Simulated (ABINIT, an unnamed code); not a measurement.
**A GW run on HgS (P3_221) in ABINIT, with inputs changed**

Aim: change inputs of a GW run on HgS (P3_221) and see what moves.

Program: ABINIT 10.8.3. Level of theory: PBE and many-body steps on it, plane waves. Results are calculated unless marked as measured.

Most raw output is cut from this account.

**1. Set-up**

It takes space group P3_221 (No. 154, trigonal). Conventional cell: a = 4.431 Å, b = 4.431 Å, c = 9.746 Å, α = 90.00°, β = 90.00°, γ = 120.00°. Nearest to Hg lie 2 S at 2.39 Å. Nearest to S lie 2 Hg at 2.39 Å. Farther neighbours and most contacts between anions are not listed.

The cell and positions are those that the Materials Project relaxed with its own functionals (PBE, PBE+U or r2SCAN), kept fixed. Spin-orbit coupling is left out unless a step names it.

**2. Screening, 3×3×2 mesh, 157 bands, screening to 114.3 eV**

This step: ABINIT 10.8.3; RPA screening on PBE, plane waves, norm-conserving pseudopotentials.

The RPA dielectric matrix is built and inverted for each q.

Input file run.abi:

```
acell 3*1.0 Angstrom
rprim 
  4.430708136521 0.000000000020 0.000000000000
  -2.215354068278 3.837105802972 0.000000000000
  0.000000000000 0.000000000000 9.745591000000
ntypat 2
znucl 80 16
natom 6
typat 1 1 1 2 2 2
xred 
  0.241550000000 -0.000000000000 0.666666666667
  0.758450000000 0.758450000000 -0.000000000000
  0.000000000000 0.241550000000 0.333333333333
  0.543488000000 -0.000000000000 0.166666666667
  0.456512000000 0.456512000000 0.500000000000
  0.000000000000 0.543488000000 0.833333333333
pp_dirpath "pseudos"
pseudos "Hg.upf, S.upf"
ecut 29
ngkpt 3 3 2
nshiftk 1
shiftk 0 0 0
kptopt 1
chksymbreak 0
istwfk *1
occopt 1
irdwfk 1
optdriver 3
nband 157
ecuteps 4.2
inclvkb 2
awtr 1
symchi 1
indata_prefix "in"
outdata_prefix "out"
tmpdata_prefix "tmp"
```

Run with:

```
OMP_NUM_THREADS=1 mpirun -n 8 abinit run.abi > log
```

Run time: 2.6 min. Hardware: 8 MPI ranks of Intel Xeon Platinum 8223CL at 3.00GHz (Skylake/Cascade Lake), shared host; peak memory 4.3 GiB; 20 min of CPU time.

Numbers from this step:

```
ε∞ with local fields, on this mesh, along the program's q direction : 6.330
the same without local fields                                       : 7.780
plasma frequency                                                    : 25.48 eV
plane waves in the screening matrix                                 : 461
```

Local fields lower ε∞ by 19 %. On a Γ-centred mesh this coarse the value itself is usually too large, while a short band sum pulls it down.

**3. Base**

The self-energy is evaluated for the states that the input lists, and the levels follow from it, in one-shot runs by the linearised quasiparticle equation.

This step: G0W0 on PBE, plane waves, norm-conserving pseudopotentials.

run.abi, as its differences from that of step 2:

```diff
@@ -27,8 +27,17 @@
 irdwfk 1
-optdriver 3
+optdriver 4
 nband 157
+gwcalctyp 0
+ecutsigx 29
+symsigma 1
+nkptgw 2
+kptgw 
+  0.0000000000 0.0000000000 0.5000000000
+  0.0000000000 0.0000000000 0.0000000000
+bdgw 
+  38 41
+  38 42
 ecuteps 4.2
-inclvkb 2
-awtr 1
-symchi 1
+irdscr 1
+ppmodel 1
 indata_prefix "in"
```

Elapsed: 19 s, on 8 MPI ranks; peak memory 2.6 GiB; 2.5 min of CPU time.

Numbers from this step:

* G0W0 gap on the points computed: 2.737 eV
* starting gap on the mesh: 1.682 eV
* k of the valence top: 0, 0, 0.5
* k of the conduction bottom: 0, 0, 0
* Z at the valence top: 0.781
* Z at the conduction bottom: 0.804
* least direct G0W0 gap on the computed points: 2.746 eV

The gap on the mesh goes from 1.68 eV to 2.74 eV, a correction of +1.06 eV.

**4. Exchange cutoff**

run.abi, as its differences from that of step 3:

```diff
@@ -30,3 +30,3 @@
 gwcalctyp 0
-ecutsigx 29
+ecutsigx 4.3
 symsigma 1
```

The job ended after 19 s (8 MPI ranks; peak memory 2.5 GiB).

This step gave:

```
G0W0 gap on the points computed              : 3.223 eV
starting gap on the mesh                     : 1.682 eV
k of the valence top                         : 0, 0, 0.5
k of the conduction bottom                   : 0, 0, 0
Z at the valence top                         : 0.781
Z at the conduction bottom                   : 0.804
least direct G0W0 gap on the computed points : 3.264 eV
```

**5. More bands than the file holds**

run.abi, as its differences from that of step 4:

```diff
@@ -28,5 +28,5 @@
 optdriver 4
-nband 157
+nband 984
 gwcalctyp 0
-ecutsigx 4.3
+ecutsigx 29
 symsigma 1
```

Wall time 3.9 s (8 MPI ranks); peak memory 0.43 GiB.

The run stopped with an error after 3.9 s.

The program's words: Number of bands stored WFK file is less than required. WFK mband: 360, self-energy nband: 984

The fault put into this input: more bands than the file holds.

**6. The runs together**

Times are wall times on 8 MPI ranks of Intel Xeon Platinum 8223CL at 3.00GHz (Skylake/Cascade Lake), shared host, good to a factor of about two. A run's time includes the screening step that it read.

| run | mesh | bands | screening cutoff (eV) | DFT gap (eV) | gap on the mesh (eV) | direct (eV) | ε∞ used | time |
| --- | --- | --- | --- | --- | --- | --- | --- | --- |
| base | 3×3×2 | 157 | 114.3 | 1.682 | 2.737 | 2.746 | 6.33 | 2.9 min |
| exchange cutoff | 3×3×2 | 157 | 114.3 | 1.682 | 3.223 | 3.264 | 6.33 | 2.9 min |

**7. What came out**

```yaml
base: 2.737 eV
exchange_cutoff: 3.223 eV
known_limits: not at the basis limit; no spin-orbit coupling; coarse k mesh
```

**Reading.** Exchange cutoff: +0.486 eV against base (keys changed: ecutsigx). Bands and cutoff are finite, so the gap is not at the basis limit. The miss can reach some tenths of an eV and take either sign; the mesh is an error of its own. In the G0W0 runs levels were corrected at 2 k points alone, so a gap called «on the mesh» is the least over those, and an edge elsewhere would be missed. The 3×3×2 mesh is coarse for this cell, which bears on the long-range parts of exchange and screening. The many-body steps are scalar-relativistic: spin-orbit coupling is not in them.

[Paths, hosts, dates, memory and timing lines, banners, echoed tables and standing remarks are left out of the program output.]

[Logs are printed without paths, hosts, clocks, repeated set-up lines and the standing remarks that a program may print on its own settings, such as how far it seeks lower states.]

[Runs of the session that timed out or met a known fault of the program may be left out.]

[Hosts, paths, dates, database ids (printed as entryN), source tags and the programs' standing remarks are cut or masked in the printed files.]

[G0W0 gaps are taken among the corrected bands and points alone; a level outside them can change the order at an edge.]

[Where the unnamed code stands beside ABINIT at settings called matched, ABINIT's density can come from a denser mesh and the files from another edition; pairs whose starting gaps differed by over 0.03 eV were left out, so agreement reads better than it is.]
